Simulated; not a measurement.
# K_B (−2) in a 54-atom cell of BP (F-43m), part 2 of 2

One charge state (−2) of a substitutional impurity in BP (F-43m), run in a cell of 54 host atoms with 1 B taken out and 1 K put in.

Plane-wave PAW DFT, r2SCAN; relaxation and single points of a defect supercell at fixed charge in a uniform background.

So far: Starting point; Relaxing the atoms, r2SCAN.

### Step 3. Levels and charges at this geometry

Level of this step: plane-wave PAW DFT, r2SCAN; single point of a charged defect supercell on the structure relaxed with r2SCAN; PAW set soft_1.

This run also reports how far each state near the gap is spread, and the spin density at the nuclei.

File qm2_M2.point/input.yaml:

```yaml
crystal:
  checkpoint: "../qm2_M2.relax.run"
  host: checkpoint
total_charge: -2
basis:
  ecutwfc: 500
  xc_grid: 2
hamiltonian:
  xc: r2scan
  pseudopotentials: { kind: paw, paw: { folder: soft_1 } }
kpoints:
  mp_grid: { grid: [2, 2, 2], shift: [0.5, 0.5, 0.5] }
magnetization:
  spin_polarized: true
  initial_magnetization: 2
  spin_locking: { lock_magnetization: hard }
scf:
  occupations: { method: fixed }
  max_iter: 80
output:
  forces: true
  eigenvalues: true
  charged_corrections:
    epsilon: 9.31
    static_epsilon: 9.42
    defect_position: [0.666667, 0.333333, 0.666667]
  eigenstates: { localisation: true }
  populations: true
  efg: {}
checkpoint:
  read: "../qm2_M2.relax.run"
  write: "../qm2_M2.point.run"
  compress: false
  write_wavefunctions: false
  write_every: 100000
```

Command:

```sh
dft run input.yaml --threads 4 --pin off --max-ram 7536MiB --backend cpu --events-out ev --progress --plain --runs-dir out
```

Numbers of over 12 decimals in the logs are rounded to 6 here.

What it wrote:

```text
[...]
crystal.checkpoint: the structure is that of <dir>, a `relax` run, at its step 14: its result, under r2scan at a charge of -2 e; 54 atoms read, 0 with a starting moment; crystal.structure_sha256 for this input is
[...]
Crystal: 54 atoms, lattice volume = 630.129 Å³
Basis set: ecut = 500 eV, 16049 PW (Γ), exchange–correlation on 144×144×144 points (8 copies of the dense FFT grid, shifted against one another)
Bands: 167, of which v1, the nominal top of the filled ones, is band 112 counted from 1 (111 counted from 0)
Symmetry: 1 space group operations
[...]
k-points: 4 of 8 (time reversal used)
[...]
Stability of the state it starts from, as read at its close in the collinear treatment: not read, because the mixer in use, unlike msr1, does not test its closes by its own steps (another_mixer); its run was given moments
Starting moments: Σ|m| = 2 μB on 54 of 54 sites; this step starts from the density that it was given
[...]
SCF iter   1: F=—  HF=-26105.783020 eV  |F-HF|=—  |Δ(HF+E_count)|=         —  Δρ=3.18e-7 (↑3.18e-7 ↓3.04e-7)  dr2=2.86e-9  dr2_τ=9.08e-12  dr2_m=4.61e-11  M=2.000 μB ∫|m|=2.021 μB  β_m=1.20  ethr=4.04e-12  ⟨swp⟩=3.5  Hψ=3151  notcnv=0
[...]
SCF iter   2: F=-26105.783020 eV  HF=-26105.783020 eV  |F-HF|=1.46e-10  |Δ(HF+E_count)|=  4.66e-10  Δρ=2.44e-7 (↑2.44e-7 ↓2.32e-7)  dr2=1.69e-9  dr2_τ=4.96e-12  dr2_m=9.08e-12  M=2.000 μB ∫|m|=2.021 μB  ethr=1.28e-12  ⟨swp⟩=2.0  Hψ=2255  notcnv=0
SCF 1 converged in 2 iterations: F = -26105.783020 eV  dr2 = 1.69e-9
[...]
this state was not tested for a lower state beside it, because the mixer in use, unlike msr1, does not test its closes by its own steps (another_mixer; see scf.mixing.algorithm and scf.lower_state_search)
SCF converged after 2 iterations
Magnetization: 2.0000 μB (113.0000 up, 111.0000 down)
Absolute magnetization: 2.0218 μB (∫|ρ↑−ρ↓|, with the PAW one-centre terms)
[...]
Per-site moments (μB) at R_I (Å): [(0.00527607, 0.808601), (0.00937024, 0.800776), (0.00842753, 0.808663), [... 51 left out ...]
Free energy (F): -26105.783020 eV
[...]
Internal energy: -26105.783020 eV  (E = F + TS)
E sigma→0 (E₀):  -26105.783020 eV
Fermi energy:    10.851448 (↑ 11.319984, ↓ 10.382912) eV
[...]
--- Forces (eV/Å), atoms counted from 1 ---
  atom   1  B     -0.00201957    -0.00156011     0.00044644
  atom   2  P     -0.00404834    -0.00246533    -0.00461329
  [... 2 atoms left out ...]
  atom   5  B     -0.00063015     0.00191753    -0.00406046
  [... 3 atoms left out ...]
  atom   9  B     -0.00115505     0.00782445    -0.00186267
  [... 1 atom left out ...]
  atom  11  B     -0.00126334    -0.00122450     0.00136132
  [... 10 atoms left out ...]
  atom  22  P      0.00264925     0.00977791    -0.00531490
  [... 1 atom left out ...]
  atom  24  P      0.00344384    -0.00607912    -0.00277931
  atom  25  B     -0.00291318     0.00825583     0.00061360
  [... 2 atoms left out ...]
  atom  28  P      0.00210446     0.00773330     0.01515348
  [... 8 atoms left out ...]
  atom  37  B     -0.00147994     0.00109567     0.00133877
  [... 2 atoms left out ...]
  atom  40  P      0.00146787    -0.00795305     0.00601630
  [... 6 atoms left out ...]
  atom  47  K      0.00166761     0.00018791    -0.00145953
  [... 7 atoms left out ...]
  max |Σ_I F_I| component: 4.02e-3 eV/Å
--- PAW observables at the nuclei: V_zz in 10²¹ V/m², potentials from the cell's mean, atoms counted from 1 ---
  [... 8 lines on atoms farther from the defect left out ...]
  atom   5  B  V_zz =    -0.344845   η = 0.8436   by run symmetry: allowed
            electrostatic potential = -326.487903 V   contact ρ = 485.176060 e/Å³   contact ρ_s (e/Å³): all electrons +0.059978, valence +0.066720
  [... 6 lines on atoms farther from the defect left out ...]
  atom   9  B  V_zz =    +0.263657   η = 0.9934   by run symmetry: allowed
[...]
atom  11  B  V_zz =    -0.310610   η = 0.7780   by run symmetry: allowed
[...]
atom  22  P  V_zz =    -4.915867   η = 0.3114   by run symmetry: allowed
[...]
atom  24  P  V_zz =    -9.045491   η = 0.1242   by run symmetry: allowed
[...]
atom  25  B  V_zz =    +0.261151   η = 0.9736   by run symmetry: allowed
[...]
atom  28  P  V_zz =    -5.431760   η = 0.2395   by run symmetry: allowed
[...]
atom  37  B  V_zz =    -0.340252   η = 0.8420   by run symmetry: allowed
[...]
atom  40  P  V_zz =    -9.125365   η = 0.1158   by run symmetry: allowed
[...]
atom  47  K  V_zz =    -2.327339   η = 0.6586   by run symmetry: allowed
[...]
--- Charged-cell corrections in eV (Makov–Payne, q = -2.000 e, ε = 9.310 of the electrons, 9.420 with the ions) ---
[...]
E_corr1          = +1.042146  (monopole, q²α_M/2εL)
  F Makov-Payne    = n/a  (the rows are of the electrons' constant alone; dft place-levels tells what screens the charge)
[...]
--- Band table (eV; the first three rows and the last of 8) ---
[...]
[... further k-points left out ...]
--- Löwdin populations: 54 sites ---
  site symbol       q [e]    m [muB]
     0      B      3.6625     0.0164
     1      P      4.2969     0.0168
  [... 2 atoms left out ...]
     4      B      3.6908     0.0283
  [... 3 atoms left out ...]
     8      B      3.6720     0.0262
  [... 1 atom left out ...]
    10      B      3.6926     0.0280
  [... 10 atoms left out ...]
    21      P      4.5985     0.2191
  [... 1 atom left out ...]
    23      P      4.7717     0.1039
    24      B      3.6703     0.0218
  [... 2 atoms left out ...]
    27      P      4.6066     0.1741
  [... 8 atoms left out ...]
    36      B      3.6917     0.0277
  [... 2 atoms left out ...]
    39      P      4.7738     0.1010
  [... 6 atoms left out ...]
    46      K      8.1625     0.0115
  [... 7 atoms left out ...]
  spilling = 0.010244 (of n_electrons = 224.000000)
```

Elapsed: 58 s, on 4 threads of Arm Neoverse V1, shared host; peak memory 3 GiB.

States next to the filling edge at the first k-point, on the run's own zero (eigenstates.tsv). The participation number counts the atoms that a state is spread over, of 54; bands count from 0.

| spin | band | energy (eV) | occupation | participation | largest share on | share |
| --- | --- | --- | --- | --- | --- | --- |
| down | 105 | 8.229 | 1.00 | 44.1 | P40 | 0.05 |
| down | 106 | 8.332 | 1.00 | 40.8 | P22 | 0.07 |
| down | 107 | 8.752 | 1.00 | 45.9 | P24 | 0.03 |
| down | 108 | 8.864 | 1.00 | 44.7 | P28 | 0.07 |
| down | 109 | 9.833 | 1.00 | 17.7 | P22 | 0.18 |
| down | 110 | 10.115 | 1.00 | 17.0 | P28 | 0.18 |
| down | 111 | 10.347 | 0.00 | 10.0 | P24 | 0.21 |
| down | 112 | 11.282 | 0.00 | 48.3 | P28 | 0.04 |
| down | 113 | 11.286 | 0.00 | 49.9 | P8 | 0.03 |
| down | 114 | 11.376 | 0.00 | 48.1 | P14 | 0.04 |
| down | 115 | 11.533 | 0.00 | 43.7 | P48 | 0.04 |
| up | 107 | 8.702 | 1.00 | 45.2 | P40 | 0.04 |
| up | 108 | 8.787 | 1.00 | 43.5 | P28 | 0.07 |
| up | 109 | 9.527 | 1.00 | 15.3 | P22 | 0.21 |
| up | 110 | 9.793 | 1.00 | 17.3 | P28 | 0.19 |
| up | 111 | 10.164 | 1.00 | 10.1 | P24 | 0.21 |
| up | 112 | 11.185 | 1.00 | 48.9 | P8 | 0.03 |
| up | 113 | 11.224 | 0.00 | 49.1 | P8 | 0.03 |
| up | 114 | 11.303 | 0.00 | 48.2 | P14 | 0.04 |
| up | 115 | 11.465 | 0.00 | 43.7 | P48 | 0.04 |
| up | 116 | 11.533 | 0.00 | 41.5 | P26 | 0.04 |
| up | 117 | 11.720 | 0.00 | 44.3 | P48 | 0.04 |

Under r2SCAN at the first k-point of a 2×2×2 shifted mesh, the highest filled state is spin up, spread over 49 of 54 atoms, and the lowest empty one, 0.84 eV below it, is spin down, spread over 10 of 54 atoms.

Valence electrons by atom (Löwdin), nearest atoms first, with the excess over far atoms of the same element, which can also hold differences between inequivalent host sites (the log counts sites from 0):

| atom | distance from the centre (Å) | electrons | excess |
| --- | --- | --- | --- |
| K47 | 0.79 | 8.163 | - |
| P40 | 2.09 | 4.774 | 0.477 |
| P24 | 2.10 | 4.772 | 0.475 |
| P22 | 2.80 | 4.599 | 0.302 |
| P28 | 2.81 | 4.607 | 0.310 |
| B25 | 3.20 | 3.670 | 0.006 |
| B9 | 3.20 | 3.672 | 0.008 |
| B5 | 3.22 | 3.691 | 0.027 |

The largest moments in the atoms' spheres: P22 0.07, P28 0.06, B41 0.05, B53 0.04, P24 0.03, P40 0.03 μB.

Contact couplings A = (2/3) μ0 ge μB gN μN ρs / (2S h), for each element's most abundant magnetic isotope:

| atom | isotope | distance from the centre (Å) | contact spin density (e/Å³) | A (MHz) |
| --- | --- | --- | --- | --- |
| P22 | 31P | 2.80 | 1.32 | 177.0 |
| P28 | 31P | 2.81 | 1.32 | 176.6 |
| P4 | 31P | 4.92 | 0.750 | 100.6 |
| P32 | 31P | 4.92 | 0.598 | 80.3 |
| P34 | 31P | 4.93 | 0.574 | 77.0 |
| P20 | 31P | 4.92 | 0.428 | 57.4 |
| P24 | 31P | 2.10 | 0.392 | 52.5 |
| P16 | 31P | 4.92 | 0.389 | 52.2 |
| P40 | 31P | 2.09 | 0.379 | 50.8 |
| P46 | 31P | 3.78 | 0.363 | 48.7 |

From the caveats of place-levels on the r2SCAN run of this state at a 2×2×2 shifted mesh, each cut to its opening words:

- charge −2 (2 μB): it parts from the run at its places by a charge that spreads by about 2.6 Å along one vector (1.4 Å or more is wide), by its potential at epsilon 9.31, taken [...]
- charge −2 (2 μB): its alignment with the host at atomic sites is doubtful: the mean over the far sites moves by +0.0846 eV from their farther parts to their nearer, more than [...]
- charge −2 (2 μB): its moments are held at its close (magnetization.spin_locking), by a field of 0.446 eV a Bohr magneton, and its energy and levels are of the state that this [...]
- charge −2 (2 μB): filled levels lie above empty ones at the fixed electron count
- charge −2 (2 μB): flagged: stability check not made

### Step 4. What came out

```json
{"charge": "−2", "total moment": "2.00 μB, locked in the input", "energy over the lowest state of this charge, uncorrected": "0.93 eV", "energy gained in the first finished relaxation of this state as set up": "13.52 eV, from the randomly displaced start", "largest displacement from the ideal sites": "0.85 Å", "neighbours of K47": "P 2.46, P 2.47, P 2.65, P 2.65, B 2.76, B 2.76, B 2.77, B 2.77 Å", "move of K47 off its site": "0.80 Å", "highest filled state at the first k-point": "spin up, spread over 49 of 54 atoms", "lowest empty state at the first k-point": "0.84 eV below it, spin down, spread over 10 of 54 atoms"}
```

In words: At charge −2 the cell relaxes by 13.52 eV from its start (a figure that depends in part on that start) in its first finished relaxation; after the last one (r2SCAN) atoms stand up to 0.85 Å from the ideal sites; at the first k-point the highest filled state is spread over 49 of 54 atoms and the lowest empty one lies 0.84 eV below it. place-levels (r2SCAN) holds charge −2 at 0 μB (lowest) and 2 μB (0.89 eV over the lowest), and puts (−1/−2) at 1.46 eV (with band filling) above the valence top, with a gap of 1.41 eV. Another run of this charge, with another spin or start, lies 0.93 eV lower under r2SCAN at a 2×2×2 shifted mesh, so this is not the ground state. The energy fell by 13.522 eV from the randomly displaced start; against the sites as typed, P28 ends farthest off, by 0.85 Å, once the mean shift is taken out. K47 ends 0.79 Å from where it was put, so the defect's name tells the start alone. Under r2SCAN the spin or a carrier reads as spread out; as far as it is, those hyperfine couplings shrink as the cell grows and aren't those of a centre alone. What this leaves open: r2SCAN makes the gap too small and tends to spread out bound carriers.

[Logs are printed without paths, hosts, clocks, repeated set-up lines and the standing remarks that a program may print on its own settings, such as how far it seeks lower states.]

[Hosts, paths, dates, database ids (printed as entryN), source tags and the programs' standing remarks are cut or masked in the printed files.]

[A defect's name tells the site on which it was built; relaxed atoms can leave that site.]

[For some hosts the program warned that the k-mesh of the response run may be too coarse for force constants and the static dielectric constant; such warnings are not shown here.]
